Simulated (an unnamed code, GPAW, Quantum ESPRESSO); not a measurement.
**The valence band of CdSe as photoemission sees it**

What would valence photoemission of CdSe look like, and what sets its shape?

Main program and level: unnamed code, Quantum ESPRESSO 7.5 and GPAW 26.7.0; DFT, PBEsol, plane-wave PAW, default files, scalar-relativistic, in the first sound run; inputs show where later runs differ.

The database entry behind the starting cell differs from later determinations by our own check (inner coordinate of an old entry), so it need not match the best structure at ambient conditions.

**1. The structure**

The structure is hexagonal, space group P6_3mc (No. 186). The conventional cell has a = 4.300 Å, b = 4.300 Å, c = 7.020 Å, α = 90.00°, β = 90.00°, γ = 120.00°. Nearest to Cd lie 4 Se at 2.61 to 2.70 Å. Nearest to Se lie 4 Cd at 2.61 to 2.70 Å. Farther neighbours and most contacts between anions are not listed.

**2. Self-consistent run, DOS and bands**

First the ground state, then the DOS by atom and shell, which the cross sections turn into spectra. The DOS is taken on a denser mesh than the density.

The input, input.yaml:

```yaml
crystal:
  lattice:
    - [4.3, 0.0, 0.0]
    - [-2.15, 3.7239092363, 0.0]
    - [0.0, 0.0, 7.02]
  atoms:
    - { symbol: Cd, position: [0.6666666667, 0.3333333333, 0.5] }
    - { symbol: Cd, position: [0.3333333333, 0.6666666667, 0.0] }
    - { symbol: Se, position: [0.6666666667, 0.3333333333, 0.885] }
    - { symbol: Se, position: [0.3333333333, 0.6666666667, 0.385] }
kpoints:
  mp_grid: { grid: [6, 6, 4] }
  band_path:
    path:
      - [[0.0, 0.0, 0.0], [0.5, 0.0, 0.0], [0.333333, 0.333333, 0.0], [0.0, 0.0, 0.0], [0.0, 0.0, 0.5], [0.5, 0.0, 0.5], [0.333333, 0.333333, 0.5], [0.0, 0.0, 0.5]]
      - [[0.5, 0.0, 0.5], [0.5, 0.0, 0.0]]
      - [[0.333333, 0.333333, 0.5], [0.333333, 0.333333, 0.0]]
    npoints: 10
scf:
  occupations: { method: fermi_dirac, width: 0.02 }
  n_extra_bands: 12
hamiltonian:
  xc: pbesol
  pseudopotentials: { kind: paw }
output:
  forces: true
  stress: true
  dos:
    projected: true
    de: 0.05
    e_range: [-28, 12]
    nscf_kmesh: { grid: [12, 12, 6] }
  fatbands: true
  write_density: true
  write_potential: true
  elf: true
  volumetric_format: npy
```

The run is started by

```
> dft run input.yaml --threads 4 --pin off --max-ram 8192MiB --backend cpu --events-out ev --progress --plain --runs-dir out
```

Numbers of over 12 decimals in the logs are rounded to 6 here.

What it wrote:

```text
scf.n_extra_bands = 12 over 36 filled bands (N_el = 72.0): the run solves 48 bands
Engine: dft, aarch64-unknown-linux-gnu
Pseudopotentials: kind: paw
Pseudopotential: Cd, paw, valence charge 20, recommended cutoff 420 eV (normal), Cd.paw
Pseudopotential: Se, paw, valence charge 16, recommended cutoff 420 eV (normal), Se.paw
Functional definition: PBEsol
  exchange = pbesol_x
  correlation = pbesol_c
Crystal: 4 atoms, lattice volume = 112.410 Å³
Basis set: ecut = 420 eV, 2189 PW (Γ), exchange–correlation on 60×60×96 points (8 copies of the dense FFT grid, shifted against one another)
Bands: 48, of which v1, the nominal top of the filled ones, is band 36 counted from 1 (35 counted from 0)
Symmetry: 12 space group operations
Space group: P63mc (ITA 186), of the structure as read, at distance tolerance 4.8e-5 Å
k-points: 21 of 144 (time reversal used)
Non-local potential: Cd, projectors of the file, l = 0: 3, l = 1: 2, l = 2: 2, l = 3: 1
Non-local potential: Se, projectors of the file, l = 0: 2, l = 1: 2, l = 2: 3, l = 3: 1
PAW form: soft (Blöchl's): semilocal exchange-correlation on the pseudo side does not see the compensation charge
PAW frozen core: Cd, regenerated for the run's functional, and the local potential with it (the file was generated under x = pbe(κ = 0.804, μ = 0.219515), c = pbe(β = 0.066725))
PAW frozen core: Se, regenerated for the run's functional, and the local potential with it (the file was generated under x = pbe(κ = 0.804, μ = 0.219515), c = pbe(β = 0.066725))
PAW one-centre angular grid: Cd, 590 points (default); XC on 64 Gauss nodes
PAW one-centre angular grid: Se, 590 points (default); XC on 64 Gauss nodes
Initial density: superposition of atomic densities (neutral atoms: chi_scale 0, normalization atom), corrected by the library's trained network
Initial wavefunctions: pseudopotential atomic-orbital guess
Functional: x = pbesol(κ = 0.804, μ = 0.123457), c = pbesol(β = 0.046)
SCF iter   1: F=—  HF=-27218.799512 eV  |F-HF|=—  |Δ(HF+E_count)|=         —  Δρ=4.18e-3  dr2=2.29e-2  ethr=1.77e-3  ⟨swp⟩=6.2  Hψ=3855  notcnv=0  defer=20
preconditioner: auto → Resta (q_TF=auto, 2.533 Å⁻¹)  ε∞=3.4  [insulator: Δε(μ)=0.537 eV  Ē_g=13.571 eV  σ=0.020 eV  W_gap=1.00  n_scr=34 (ndim 8)  ℏωp=21.0 eV  f_vac=0.201  D(μ)=0.00/eV (n_scr^D=0)  ε∞_Penn≈3.4]
SCF iter   2: F=—  HF=-27218.793429 eV  |F-HF|=—  |Δ(HF+E_count)|=   6.08e-3  Δρ=1.54e-3  dr2=3.97e-3  ethr=3.19e-5  ⟨swp⟩=2.0  Hψ=1655  notcnv=0  defer=108
SCF iter   3: F=—  HF=-27218.792768 eV  |F-HF|=—  |Δ(HF+E_count)|=   6.61e-4  Δρ=5.11e-4  dr2=3.90e-4  ethr=5.51e-6  ⟨swp⟩=2.0  Hψ=1350  notcnv=0  defer=108
SCF iter   4: F=—  HF=-27218.792903 eV  |F-HF|=—  |Δ(HF+E_count)|=   1.35e-4  Δρ=1.58e-4  dr2=3.99e-5  ethr=5.42e-7  ⟨swp⟩=2.0  Hψ=1265  notcnv=0  defer=108
SCF iter   5: F=—  HF=-27218.792982 eV  |F-HF|=—  |Δ(HF+E_count)|=   7.85e-5  Δρ=3.72e-5  dr2=1.91e-6  ethr=5.55e-8  ⟨swp⟩=2.0  Hψ=1266  notcnv=0  defer=108
SCF iter   6: F=—  HF=-27218.792986 eV  |F-HF|=—  |Δ(HF+E_count)|=   4.67e-6  Δρ=1.77e-5  dr2=3.53e-7  ethr=2.65e-9  ⟨swp⟩=2.0  Hψ=1488  notcnv=0  defer=108
SCF iter   7: F=-27218.792987 eV  HF=-27218.792986 eV  |F-HF|=7.15e-8  |Δ(HF+E_count)|=   5.04e-8  Δρ=4.40e-6  dr2=2.77e-8  ethr=1.39e-10  ⟨swp⟩=13.4  Hψ=7386  notcnv=0
SCF 1 converged in 7 iterations: F = -27218.792987 eV  dr2 = 2.77e-8
  Residual-converged pass: ⟨swp⟩=1.0  Hψ=1092  notcnv=0  max |occ|·‖R‖ = 7.1e-9 eV (tolerance 1.0e-8 eV)  dr2=2.77e-8  dr2_onsite=3.59e-9  max |Δocc| = 1.8e-16
  greatest PAW one-centre occupation: 1.000 electrons in one spin orbital (limit 2), on the Cd atom at site 1 (counted from 0), in its partial waves of l = 0
NSCF: frozen V_eff on 93 k-points
NSCF: frozen V_eff on 76 k-points
SCF converged after 7 iterations
Free energy (F): -27218.792987 eV
Harris-Foulkes:  -27218.792986 eV  (|F-HF|=7.15e-8)
Internal energy: -27218.792987 eV  (E = F + TS)
E sigma→0 (E₀):  -27218.792987 eV
Fermi energy:    7.642646 eV
--- Per-component energies (eV) ---
  E_band       = -1788.649792
  E_kinetic    = 1247.260959
  E_local      = -12783.409750  (includes V_loc(G=0)·N_el)
  E_nonlocal   = -1112.131705
  E_hartree    = 6070.594656
  E_xc         = -557.151878
  E_vxc        = -637.715709  (∫ρ·V_xc dr)
  E_paw        = -11763.652160  (= ΣΔE_a)
  E_vpaw       = -643.845543  (= ΣTr[D̂ρ^β])
  E_aug_tail   = -0.001159  (compensation charges beyond the density's cutoff)
  E_ewald      = -8323.002769
  E_core_change = 2.700820  (= ΣΔE_core)
  E_smearing   = -0.000000  (= −TS)
  E_closure    = -0.000000  (closes the sum)
  Σ components = -27218.792987   (vs F -27218.792987, Δ=0.00e0)
--- Forces (eV/Å), atoms counted from 1 ---
  atom   1  Cd    -0.00000000     0.00000000     0.26554830
  atom   2  Cd     0.00000000    -0.00000000     0.26554830
  atom   3  Se     0.00000000     0.00000000    -0.26553085
  atom   4  Se    -0.00000000    -0.00000000    -0.26553085
  max |Σ_I F_I| component: 3.49e-5 eV/Å
--- Stress (GPa, compression-positive) ---
        0.775481       0.000000       0.000000
        0.000000       0.775481       0.000000
        0.000000      -0.000000      -1.065772
  P = ⅓ Tr σ = 0.1617 GPa (1.617 kbar)
--- Band table (eV; the first three rows and the last of 21) ---
  k-point 0: bands = [... 32 lower, 6.6192, 7.3321, 7.3449, 7.3449, 7.9217, 9.3614, 13.1562, 13.1562, ... 8 higher]
  k-point 1: bands = [... 32 lower, 6.7182, 6.7182, 7.2306, 7.2306, 8.9836, 9.4665, 12.9481, 13.2383, ... 8 higher]
  k-point 2: bands = [... 32 lower, 6.9668, 6.9668, 6.9668, 6.9668, 9.5860, 9.5860, 13.0589, 13.0589, ... 8 higher]
  k-point 20: bands = [... 32 lower, 4.8214, 4.8214, 6.2781, 6.2781, 11.0539, 11.0539, 13.1396, 13.1396, ... 8 higher]
```

Wall time 37 s (4 threads of Arm Neoverse N1, shared host); peak memory 0.61 GiB; 2.4 min of CPU time.

Reading the cycles: dr2 is the Hartree energy of the density residual (eV), the measure of convergence; HF is the Harris–Foulkes estimate of the energy, which meets the free energy F at convergence.

This step gave:

| Item | Value |
| --- | --- |
| free energy | -27218.7930 eV |
| Fermi energy | 7.643 eV |
| symmetry operations | 12 |
| pressure | 0.1617 GPa |
| gap on the k-mesh | 0.5768 eV |
| zero of energy | valence-band maximum |
| share of occupied states in no projected shell | 0.0107 of the occupied states in the window |
| gap on the path | 0.5768 eV |
| least direct gap on the path | 0.5768 eV |
| valence top on path | 0 eV |

The electronic bands at the labelled points (eV, zero at the valence-band maximum; v1 is the highest filled band, c1 the lowest empty one):

```
    point     v4     v3     v2     v1    c1    c2    c3    c4
        Γ  -0.73  -0.01   0.00   0.00  0.58  2.02  5.81  5.81
  halfway  -2.21  -1.36  -0.45  -0.43  2.53  3.36  5.11  5.80
        M  -2.60  -1.88  -1.26  -0.84  3.14  3.21  4.70  6.07
  halfway  -2.69  -2.17  -1.43  -1.34  3.87  4.18  4.55  6.04
        K  -3.11  -1.82  -1.82  -1.81  4.26  4.75  4.75  6.95
  halfway  -2.52  -1.72  -0.77  -0.57  2.98  4.01  5.04  5.42
        Γ  -0.73  -0.01   0.00   0.00  0.58  2.02  5.81  5.81
  halfway  -0.63  -0.63  -0.11  -0.11  1.64  2.12  5.60  5.89
        A  -0.38  -0.38  -0.38  -0.38  2.24  2.24  5.71  5.71
  halfway  -1.36  -1.36  -0.93  -0.93  3.30  3.30  4.88  4.88
        L  -1.40  -1.40  -1.31  -1.31  2.88  2.88  4.70  4.70
  halfway  -2.05  -2.05  -1.13  -1.13  3.41  3.41  5.15  5.15
        H  -2.52  -2.52  -1.07  -1.07  3.71  3.71  5.79  5.79
  halfway  -1.39  -1.39  -1.23  -1.23  3.69  3.69  4.87  4.87
        A  -0.38  -0.38  -0.38  -0.38  2.24  2.24  5.71  5.71
jump to L  -1.40  -1.40  -1.31  -1.31  2.88  2.88  4.70  4.70
  halfway  -2.13  -1.74  -1.07  -1.01  2.73  3.26  5.06  5.10
        M  -2.60  -1.88  -1.26  -0.84  3.14  3.21  4.70  6.07
jump to H  -2.52  -2.52  -1.07  -1.07  3.71  3.71  5.79  5.79
  halfway  -2.95  -2.04  -1.45  -1.45  4.25  4.25  4.72  6.31
        K  -3.11  -1.82  -1.82  -1.81  4.26  4.75  4.75  6.95
```

Of the projections kept (Cd s, Cd d, Se s, Se p, not projected), the largest for each band there; the rest of the weight can lie on other orbitals:

```
point         v4         v3         v2         v1                  c1                  c2                  c3                  c4
    Γ  Se p 0.91  Se p 0.91  Se p 0.92  Se p 0.92           Cd s 0.71           Cd s 0.59  not projected 0.99  not projected 0.99
    M  Se p 0.90  Se p 0.93  Se p 0.89  Se p 0.91           Cd s 0.54  not projected 0.52  not projected 0.92  not projected 0.55
    K  Se p 0.94  Se p 0.91  Se p 0.91  Se p 0.90  not projected 0.97           Cd s 0.56           Cd s 0.56  not projected 0.99
    Γ  Se p 0.91  Se p 0.91  Se p 0.92  Se p 0.92           Cd s 0.71           Cd s 0.59  not projected 0.99  not projected 0.99
    A  Se p 0.91  Se p 0.91  Se p 0.91  Se p 0.91           Cd s 0.54           Cd s 0.54  not projected 0.87  not projected 0.87
    L  Se p 0.92  Se p 0.92  Se p 0.90  Se p 0.90  not projected 0.46  not projected 0.46  not projected 0.77  not projected 0.77
```

The DOS has structure finer than the step of the table below, so its rows give means over 1 eV, whole bins alone (the curve runs from -14.1 to 9.83 eV). Peaks (eV: height): total -12.2: 20.2, -7.8: 48.6, -7.6: 41.0, 4.9: 6.33; Cd 4d -7.8: 46.0, -7.6: 40.2; Se 4p -7.8: 2.45, -4.1: 3.26, -1.1: 5.68, 3.4: 0.790; Se 4s -12.2: 17.9; Cd 5s -12.3: 0.913, -4.1: 1.77, 3.4: 1.38, 4.9: 0.538.

* holds the states left over by the projection beside any projected weight of its own. Table of DOS by E, zero at the valence-band maximum; means over each step; values in states/eV/cell:

```
E (eV)   total    Cd 4d    Se 4p    Se 4s   Cd 5s   Cd 5p*
   -13   0.170  0.00256   2.3e-4    0.130  0.0369   3.6e-5
   -12    3.83    0.248  0.00429     3.31   0.255  0.00222
   -11       0        0        0        0       0        0
   -10       0        0        0        0       0        0
    -9       0        0        0        0       0        0
    -8    13.9     13.4    0.479   0.0123  0.0324   0.0108
    -7    6.11     5.83   0.0524    0.179  0.0420  0.00754
    -6       0        0        0        0       0        0
    -5       0        0        0        0       0        0
    -4    2.80   0.0877     1.73   0.0655   0.880   0.0311
    -3    1.34   0.0667    0.954   0.0630   0.216   0.0364
    -2    3.09    0.128     2.69   0.0326   0.105    0.133
    -1    4.23    0.209     3.80   0.0118  0.0370    0.171
     0   0.552   0.0339    0.504   2.5e-4  6.0e-4   0.0141
     1  0.0214   2.4e-4  0.00564  0.00360  0.0116   3.3e-4
     2   0.251  0.00162   0.0704   0.0288   0.132   0.0184
     3    2.11  0.00525    0.488    0.102   0.926    0.585
     4    1.58  0.00350    0.390   0.0289   0.621    0.536
     5    3.12  0.00676    0.305   0.0107   0.316     2.48
     6    2.80  0.00369    0.135  0.00289   0.123     2.54
     7    3.07  0.00394    0.108  0.00359  0.0901     2.86
     8    2.61  0.00253   0.0770  0.00171  0.0695     2.46
     9    1.95  0.00162   0.0309   8.7e-4  0.0188     1.89
```

This run's widths, added to any smearing of the DOS itself: Gaussian 0.1 eV, Lorentzian 0.2 eV plus 0.08 an eV of depth. Intensity against binding energy, zero at the valence-band maximum; values in % of the maximum within 13 eV:

```
binding energy (eV)  21.2 eV  100 eV  1486.7 eV  5950 eV
               -1.0     2.09   0.422      0.516    0.865
               -0.5     3.64   0.559      0.732     1.28
                0.0     12.5    1.19       1.82     3.38
                0.5     47.5    3.54       6.01     11.6
                1.0     95.9    6.62       11.6     23.0
                1.5     77.1    5.56       9.55     19.3
                2.0     61.8    4.78       7.94     16.5
                2.5     42.0    3.87       5.94     12.9
                3.0     24.0    3.27       4.33     10.2
                3.5     28.2    4.28       5.45     13.9
                4.0     39.9    5.63       7.33     19.4
                4.5     15.2    3.51       4.12     8.49
                5.0     6.01    3.39       3.57     5.08
                5.5     4.66    4.72       4.79     5.73
                6.0     5.53    7.85       7.87     8.69
                6.5     9.53    16.2       16.2     17.2
                7.0     24.1    44.5       44.4     46.4
                7.5     52.7    95.7       95.7     96.1
                8.0     36.8    63.1       63.2     63.4
                8.5     12.6    21.5       21.5     22.3
                9.0     5.67    9.80       9.73     11.0
                9.5     3.22    5.76       5.65     7.38
               10.0     2.09    4.10       3.92     6.45
               10.5     1.48    3.54       3.24     7.26
               11.0     1.11    3.95       3.40     10.6
               11.5        -    6.12       4.94     20.2
               12.0        -    11.3       8.78     41.2
               12.5        -    10.7       8.25     39.5
               13.0        -    5.29       4.15     18.9
               13.5        -    2.76       2.22     9.24
               14.0        -    1.71       1.41     5.33
```

Maxima picked by a test of local sharpness, so broad peaks and shoulders can be missing; peaks within 0.45 eV of a curve's cut are left out. Valence peaks, by row:

```
photon energy (eV)  binding energy (eV)  height (% of the maximum within 13 eV)  main shell  its share (%)
              21.2                 7.65                                   55.93       Cd 4d           83.5
              21.2                 3.95                                   40.25       Se 4p           97.3
              21.2                  1.1                                     100       Se 4p          98.63
               100                 12.2                                    12.6       Se 4s          82.61
               100                  7.6                                     100       Cd 4d          98.86
               100                    4                                   5.669       Cd 4d             37
               100                  1.1                                   6.881       Se 4p          65.18
              1487                 12.2                                   9.736       Se 4s          77.87
              1487                  7.6                                     100       Cd 4d          98.58
              1487                    4                                    7.38       Se 4p          52.15
              1487                  1.1                                    12.1       Se 4p          80.17
              5950                12.25                                   46.62       Se 4s          92.88
              5950                  7.6                                     100       Cd 4d          94.95
              5950                 3.95                                   19.58       Se 4p          41.81
              5950                  1.1                                   24.06       Se 4p          85.68
```

Shapes are the site's partial DOS without matrix elements, which overweights lines from ligand s bands. Table of intensity by emission energy less the core level's binding energy, zero at the valence-band maximum; read off at these points; values in % of the unpolarised maximum:

```
emission energy less the core level's binding energy (eV)  Se K-beta valence  Se K-beta valence, E along x  Se K-beta valence, E along y  Se K-beta valence, E along z  Se L3-N1
                                                    -14.0               1.99                          2.00                          2.00                          1.95      28.4
                                                    -13.0               2.45                          2.48                          2.48                          2.40      70.7
                                                    -12.0               3.11                          3.15                          3.15                          3.02      96.4
                                                    -11.0               4.10                          4.17                          4.17                          3.95      46.5
                                                    -10.0               5.79                          5.92                          5.92                          5.52      19.7
                                                     -9.0               8.86                          9.12                          9.12                          8.35      11.2
                                                     -8.0               13.1                          13.5                          13.5                          12.3      10.1
                                                     -7.0               15.7                          16.1                          16.1                          15.0      10.5
                                                     -6.0               20.1                          20.5                          20.5                          19.2      5.78
                                                     -5.0               32.8                          33.5                          33.5                          31.4      4.29
                                                     -4.0               53.2                          53.9                          53.9                          51.6      5.91
                                                     -3.0               72.4                          72.7                          72.7                          71.8      6.03
                                                     -2.0               94.6                          94.0                          94.0                          95.6      4.19
                                                     -1.5               99.9                          98.4                          98.4                           103      3.29
                                                     -1.4               99.9                          98.1                          98.1                           103      3.12
                                                     -1.0               95.0                          92.6                          92.6                          99.8      2.48
                                                      0.0               59.8                          58.0                          58.0                          63.4      1.37
                                                      1.0               29.7                          28.9                          28.9                          31.3     0.936
```

Window up to 9.8 eV. Shell moments, by row:

```
element  shell  occupied states an atom  centre of occupied part (eV)  rms width of occupied part (eV)  centre up to the window's top (eV)  rms width up to the window's top (eV)
     Cd     5s                   0.8024                        -5.346                             3.46                              0.2004                                  5.239
     Cd    5p*                   0.2035                        -2.055                            1.677                               6.695                                  2.297
     Cd     4d                     9.98                        -7.494                            1.083                              -7.475                                  1.194
     Se     4s                    1.902                        -11.56                            2.173                              -10.88                                  3.782
     Se     4p                    5.106                        -2.264                            1.715                              -1.332                                  2.896
```

(Part 1 of 7 ends here.)

[Logs are printed without paths, hosts, clocks, repeated set-up lines and the standing remarks that a program may print on its own settings, such as how far it seeks lower states.]

[Hosts, paths, dates, database ids (printed as entryN), source tags and the programs' standing remarks are cut or masked in the printed files.]

[Maps of the electrostatic potential energy from the unnamed code leave out the sawtooth potential of an applied field or a dipole correction, so their vacuum need not be flat; work functions include it.]

[Peak lists hold at most the 14 tallest peaks of each spectrum; further lines can be left out.]
